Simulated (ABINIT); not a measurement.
# How much the frequency model matters in GW

Which plasmon-pole model comes closest to full-frequency G0W0?

Gaps and energies not marked as measured are computed: ABINIT 10.8.3, plane waves, norm-conserving files.

### Step 1. Method

For each crystal the dynamic treatments share orbitals, mesh, bands and screening cutoff; contour deformation is the reference. Hartree-Fock needs neither empty bands nor screening.

One of the inputs, for AlP (F-43m):

```
acell 3*1.0 Angstrom
rprim 
  -0.000000000000 2.736483713000 2.736483713000
  2.736483713000 -0.000000000000 2.736483713000
  2.736483713000 2.736483713000 -0.000000000000
ntypat 2
znucl 13 15
natom 2
typat 1 2
xred 
  0.000000000000 0.000000000000 0.000000000000
  0.750000000000 0.750000000000 0.750000000000
pp_dirpath "pseudos"
pseudos "Al.upf, P.upf"
ecut 18
ngkpt 4 4 4
nshiftk 1
shiftk 0 0 0
kptopt 1
chksymbreak 0
istwfk *1
occopt 1
irdwfk 1
optdriver 4
nband 174
gwcalctyp 0
ecutsigx 18
symsigma 1
nkptgw 2
kptgw 
  0.0000000000 0.0000000000 0.0000000000
  0.5000000000 0.5000000000 0.0000000000
bdgw 
  2 8
  3 6
ecuteps 8.4
irdscr 1
ppmodel 1
indata_prefix "in"
outdata_prefix "out"
tmpdata_prefix "tmp"
```

### Step 2. The crystals

```
        crystal  space group  atoms  Å³/atom   start   mesh  bands  screening cutoff (eV)
    AlP (F-43m)        F-43m      2     20.5     PBE  4×4×4    174                  228.6
 TiO2 (Anatase)     I4_1/amd      6     11.4     PBE  4×4×4    118                  152.4
 CdH2O2 (P-3m1)        P-3m1      5      9.9  PBEsol  3×3×2     54                  122.5
  KMgF3 (Pm-3m)        Pm-3m      5     12.7     PBE  2×2×2     67                  122.5
MgF2 (Sellaite)     P4_2/mnm      6     10.9     PBE  4×4×4     92                  122.5
  SnSe2 (P-3m1)        P-3m1      3     25.7     PBE  3×3×2    265                  190.5
    CsH (Pm-3m)        Pm-3m      2     27.8     LDA  4×4×4     47                  122.5
```

### Step 3. Gaps on the mesh

In eV.

| crystal | start | contour deformation | Godby-Needs | Hybertsen-Louie | von der Linden-Horsch | Engel-Farid | analytic continuation | COHSEX | Hartree-Fock |
| --- | --- | --- | --- | --- | --- | --- | --- | --- | --- |
| AlP (F-43m) | 1.59 | 2.42 | 2.38 | 2.50 | 2.38 | 2.50 | 2.34 | - | 7.64 |
| TiO2 (Anatase) | 2.19 | 3.70 | 3.69 | 4.33 | 3.84 | 3.80 | 3.62 | 4.03 | 14.44 |
| CdH2O2 (P-3m1) | 1.70 | 3.30 | 3.35 | 3.48 | 3.23 | 3.25 | 3.15 | 4.48 | 11.64 |
| KMgF3 (Pm-3m) | 7.35 | 11.08 | 11.10 | 11.60 | 11.24 | 11.08 | 11.01 | 12.32 | 19.41 |
| MgF2 (Sellaite) | 7.15 | 11.13 | 11.16 | 11.66 | 11.31 | 11.17 | 11.07 | 12.58 | 19.42 |
| SnSe2 (P-3m1) | 1.10 | 1.63 | 1.70 | 1.80 | 1.79 | 1.66 | 1.38 | 2.06 | 6.98 |
| CsH (Pm-3m) | 2.30 | 4.11 | 4.28 | 4.46 | 4.36 | 4.21 | 4.14 | 5.20 | 9.67 |

### Step 4. Differences

```csv
treatment,crystals,mean change from contour deformation (eV),least,most,mean change (% of the gap)
Godby-Needs,7,+0.04,−0.04,+0.16,+1
Hybertsen-Louie,7,+0.35,+0.08,+0.63,+8
von der Linden-Horsch,7,+0.11,−0.07,+0.24,+3
Engel-Farid,7,+0.04,−0.05,+0.10,+1
analytic continuation,7,−0.09,−0.25,+0.03,−4
COHSEX,6,+0.95,+0.33,+1.45,+20
Hartree-Fock,7,+7.40,+5.22,+10.74,+196
```

### Step 5. Summary of results

```json
{"crystals": "7", "nearest to contour deformation": "Godby-Needs, +0.04 eV on average", "farthest from contour deformation": "Hartree-Fock, +7.40 eV on average"}
```

Of the dynamic models, Godby-Needs lies nearest to contour deformation (0.05 eV mean absolute difference) and Hybertsen-Louie farthest (0.35 eV). Relative to its gap, SnSe2 (P-3m1) responds most to analytic continuation: −0.25 eV on 1.63 eV. The static limits are another matter: COHSEX lacks the factor Z, and Hartree-Fock has no screening at all. For CdH2O2: a d shell, filled or nearly so, lies near the gap. One-shot GW converges very slowly in bands there, not always from below, and on a semilocal start the gap tends to come out low; starts rich in exact exchange can overshoot instead. For CdH2O2, CsH and SnSe2: the many-body steps are scalar-relativistic: spin-orbit coupling is not in them. For KMgF3: this is the ideal cubic cell; many perovskites, halides above all, are cubic only on average, and local tilts or off-centring can widen the gap.

Wall times in the study that this comes from, which may hold more runs than are used here (ABINIT), on shared hosts:

| run | level | formula | atoms | k-mesh | cutoff | bands | screening cutoff | frequencies | hardware | runs | wall time |
| --- | --- | --- | --- | --- | --- | --- | --- | --- | --- | --- | --- |
| states at fixed density | LDA | CsH | 2 | 4×4×4 | 31 Ha | 51 | – | – | 1 thread of Arm Neoverse V2 | 1 | 24 s |
| states at fixed density | LDA | CsH | 2 | 4×4×4 | 31 Ha | 51 | – | – | 1 thread of Intel Xeon Platinum 8375C at 2.90GHz (Ice Lake) | 1 | 27 s |
| screening | LDA | CsH | 2 | 4×4×4 | 31 Ha | 13 to 47 | 4.5 Ha | various | 1 thread of Arm Neoverse V2 | 9 | 3.9 to 34 s each |
| screening | LDA | CsH | 2 | 4×4×4 | 31 Ha | 13 to 47 | 4.5 Ha | various | 1 thread of Intel Xeon Platinum 8375C at 2.90GHz (Ice Lake) | 9 | 4.6 to 36 s each |
| G0W0 self-energy | LDA | CsH | 2 | 4×4×4 | 31 Ha | 13 to 47 | 4.5 Ha | various | 1 thread of Intel Xeon Platinum 8375C at 2.90GHz (Ice Lake) | 13 | 6.6 to 19 s each |
| one-shot SEX self-energy | LDA | CsH | 2 | 4×4×4 | 31 Ha | 47 | 4.5 Ha | – | 1 thread of Intel Xeon Platinum 8375C at 2.90GHz (Ice Lake) | 1 | 3.3 s |
| one-shot COHSEX self-energy | LDA | CsH | 2 | 4×4×4 | 31 Ha | 47 | 4.5 Ha | – | 1 thread of Intel Xeon Platinum 8375C at 2.90GHz (Ice Lake) | 1 | 3.6 s |
| one-shot Hartree-Fock self-energy | Hartree-Fock on LDA | CsH | 2 | 4×4×4 | 31 Ha | 9 | – | – | 1 thread of Arm Neoverse V2 | 1 | 2.3 s |
| one-shot Hartree-Fock self-energy | Hartree-Fock on LDA | CsH | 2 | 4×4×4 | 31 Ha | 9 | – | – | 1 thread of Intel Xeon Platinum 8375C at 2.90GHz (Ice Lake) | 1 | 3.9 s |
| states at fixed density | PBE | SnSe2 | 3 | 3×3×2 | 48 Ha | 291 | – | – | 6 MPI ranks of Arm Neoverse V2 | 1 | 2.5 min |
| screening | PBE | SnSe2 | 3 | 3×3×2 | 48 Ha | 55 to 265 | 7 Ha | various | 8 MPI ranks of Arm Neoverse V2 | 8 | 14 s to 21 min each |
| G0W0 self-energy | PBE | SnSe2 | 3 | 3×3×2 | 48 Ha | 55 to 265 | 7 Ha | various | 8 MPI ranks of Arm Neoverse V2 | 12 | 5.4 to 38 s each |
| one-shot SEX self-energy | PBE | SnSe2 | 3 | 3×3×2 | 48 Ha | 39 | 7 Ha | – | 4 MPI ranks × 2 threads of Arm Neoverse V2 | 1 | 4 s |
| one-shot COHSEX self-energy | PBE | SnSe2 | 3 | 3×3×2 | 48 Ha | 39 | 7 Ha | – | 4 MPI ranks × 2 threads of Arm Neoverse V2 | 1 | 4.1 s |
| one-shot Hartree-Fock self-energy | Hartree-Fock on PBE | SnSe2 | 3 | 3×3×2 | 48 Ha | 39 | – | – | 8 MPI ranks of Arm Neoverse V2 | 1 | 3.5 s |
| states at fixed density | PBE | MgF2 | 6 | 4×4×4 | 38 Ha | 100 | – | – | 8 MPI ranks of AMD EPYC 7R43 (Zen 3) | 1 | 45 s |
| screening | PBE | MgF2 | 6 | 4×4×4 | 38 Ha | 32 to 92 | 4.5 Ha | various | 8 MPI ranks of AMD EPYC 7R43 (Zen 3) | 9 | 29 s to 6.4 min each |
| G0W0 self-energy | PBE | MgF2 | 6 | 4×4×4 | 38 Ha | 32 to 92 | 4.5 Ha | various | 8 MPI ranks of AMD EPYC 7R43 (Zen 3) | 13 | 8.3 to 20 s each |
| one-shot SEX self-energy | PBE | MgF2 | 6 | 4×4×4 | 38 Ha | 92 | 4.5 Ha | – | 8 MPI ranks of AMD EPYC 7R43 (Zen 3) | 1 | 6.6 s |
| one-shot COHSEX self-energy | PBE | MgF2 | 6 | 4×4×4 | 38 Ha | 92 | 4.5 Ha | – | 8 MPI ranks of AMD EPYC 7R43 (Zen 3) | 1 | 7.2 s |
| one-shot Hartree-Fock self-energy | Hartree-Fock on PBE | MgF2 | 6 | 4×4×4 | 38 Ha | 28 | – | – | 8 MPI ranks of AMD EPYC 7R43 (Zen 3) | 1 | 6 s |
| states at fixed density | PBE | KMgF3 | 5 | 2×2×2 | 38 Ha | 73 | – | – | 1 thread of Arm Neoverse V1 | 1 | 33 s |
| states at fixed density | PBE | KMgF3 | 5 | 2×2×2 | 38 Ha | 73 | – | – | 1 thread of Intel Xeon Platinum 8488C (Sapphire Rapids) | 1 | 30 s |
| screening | PBE | KMgF3 | 5 | 2×2×2 | 38 Ha | 28 to 67 | 4.5 Ha | various | 1 thread of Arm Neoverse V1 | 9 | 5.4 to 27 s each |
| screening | PBE | KMgF3 | 5 | 2×2×2 | 38 Ha | 28 to 67 | 4.5 Ha | various | 1 thread of Intel Xeon Platinum 8488C (Sapphire Rapids) | 9 | 4.5 to 19 s each |
| G0W0 self-energy | PBE | KMgF3 | 5 | 2×2×2 | 38 Ha | 28 to 67 | 4.5 Ha | various | 1 thread of Intel Xeon Platinum 8488C (Sapphire Rapids) | 13 | 5.6 to 8.2 s each |
| one-shot SEX self-energy | PBE | KMgF3 | 5 | 2×2×2 | 38 Ha | 67 | 4.5 Ha | – | 1 thread of Intel Xeon Platinum 8488C (Sapphire Rapids) | 1 | 4 s |
| one-shot COHSEX self-energy | PBE | KMgF3 | 5 | 2×2×2 | 38 Ha | 67 | 4.5 Ha | – | 1 thread of Intel Xeon Platinum 8488C (Sapphire Rapids) | 1 | 4.1 s |
| one-shot Hartree-Fock self-energy | Hartree-Fock on PBE | KMgF3 | 5 | 2×2×2 | 38 Ha | 24 | – | – | 1 thread of Arm Neoverse V1 | 1 | 4.1 s |
| one-shot Hartree-Fock self-energy | Hartree-Fock on PBE | KMgF3 | 5 | 2×2×2 | 38 Ha | 24 | – | – | 1 thread of Intel Xeon Platinum 8488C (Sapphire Rapids) | 1 | 3.7 s |
| states at fixed density | PBEsol | CdH2O2 | 5 | 3×3×2 | 47 Ha | 58 | – | – | 4 MPI ranks of Arm Neoverse V1 | 1 | 19 s |
| screening | PBEsol | CdH2O2 | 5 | 3×3×2 | 47 Ha | 25 to 54 | 4.5 Ha | various | 4 MPI ranks of Arm Neoverse V1 | 9 | 4.2 to 16 s each |
| G0W0 self-energy | PBEsol | CdH2O2 | 5 | 3×3×2 | 47 Ha | 25 to 54 | 4.5 Ha | various | 4 MPI ranks of Arm Neoverse V1 | 13 | 3.5 to 4.3 s each |
| one-shot SEX self-energy | PBEsol | CdH2O2 | 5 | 3×3×2 | 47 Ha | 54 | 4.5 Ha | – | 4 MPI ranks of Arm Neoverse V1 | 1 | 3.1 s |
| one-shot COHSEX self-energy | PBEsol | CdH2O2 | 5 | 3×3×2 | 47 Ha | 54 | 4.5 Ha | – | 4 MPI ranks of Arm Neoverse V1 | 1 | 3.1 s |
| one-shot Hartree-Fock self-energy | Hartree-Fock on PBEsol | CdH2O2 | 5 | 3×3×2 | 47 Ha | 21 | – | – | 4 MPI ranks of Arm Neoverse V1 | 1 | 3 s |
| states at fixed density | PBE | TiO2 | 6 | 4×4×4 | 38 Ha | 128 | – | – | 4 MPI ranks of Arm Neoverse V1 | 1 | 1.8 min |
| screening | PBE | TiO2 | 6 | 4×4×4 | 38 Ha | 118 | 5.6 Ha | various | 4 MPI ranks of Arm Neoverse V1 | 4 | 28 to 35 min each |
| G0W0 self-energy | PBE | TiO2 | 6 | 4×4×4 | 38 Ha | 118 | 5.6 Ha | various | 4 MPI ranks of Arm Neoverse V1 | 8 | 55 to 72 s each |
| one-shot SEX self-energy | PBE | TiO2 | 6 | 4×4×4 | 38 Ha | 28 | 5.6 Ha | – | 4 MPI ranks of Arm Neoverse V1 | 1 | 19 s |
| one-shot COHSEX self-energy | PBE | TiO2 | 6 | 4×4×4 | 38 Ha | 28 | 5.6 Ha | – | 4 MPI ranks of Arm Neoverse V1 | 1 | 19 s |
| one-shot Hartree-Fock self-energy | Hartree-Fock on PBE | TiO2 | 6 | 4×4×4 | 38 Ha | 28 | – | – | 4 MPI ranks of Arm Neoverse V1 | 1 | 12 s |
| SCF | PBE | AlP | 2 | 6×6×6 | 18 Ha | – | – | – | 8 MPI ranks of Arm Neoverse N1 | 1 | 3.8 s |
| states at fixed density | PBE | AlP | 2 | 4×4×4 | 18 Ha | 182 | – | – | 8 MPI ranks of Arm Neoverse N1 | 1 | 4.9 s |
| screening | PBE | AlP | 2 | 4×4×4 | 18 Ha | 19 to 174 | 8.4 Ha | various | 8 MPI ranks of Arm Neoverse N1 | 9 | 4.7 s to 4.7 min each |
| G0W0 self-energy | PBE | AlP | 2 | 4×4×4 | 18 Ha | 19 to 174 | 8.4 Ha | various | 8 MPI ranks of Arm Neoverse N1 | 13 | 6 to 24 s each |
| one-shot Hartree-Fock self-energy | Hartree-Fock on PBE | AlP | 2 | 4×4×4 | 18 Ha | 8 | – | – | 4 MPI ranks × 2 threads of Arm Neoverse N1 | 1 | 2.9 s |

Each time is that of one step. Some steps read the files of earlier runs, which need not all be listed here.

[Logs are printed without paths, hosts, clocks, repeated set-up lines and the standing remarks that a program may print on its own settings, such as how far it seeks lower states.]

[Left out beforehand: crystals with runaway screening, known faults of the files or negative or very small gaps, and measured values struck by readers.]

[Hosts, paths, dates, database ids (printed as entryN), source tags and the programs' standing remarks are cut or masked in the printed files.]
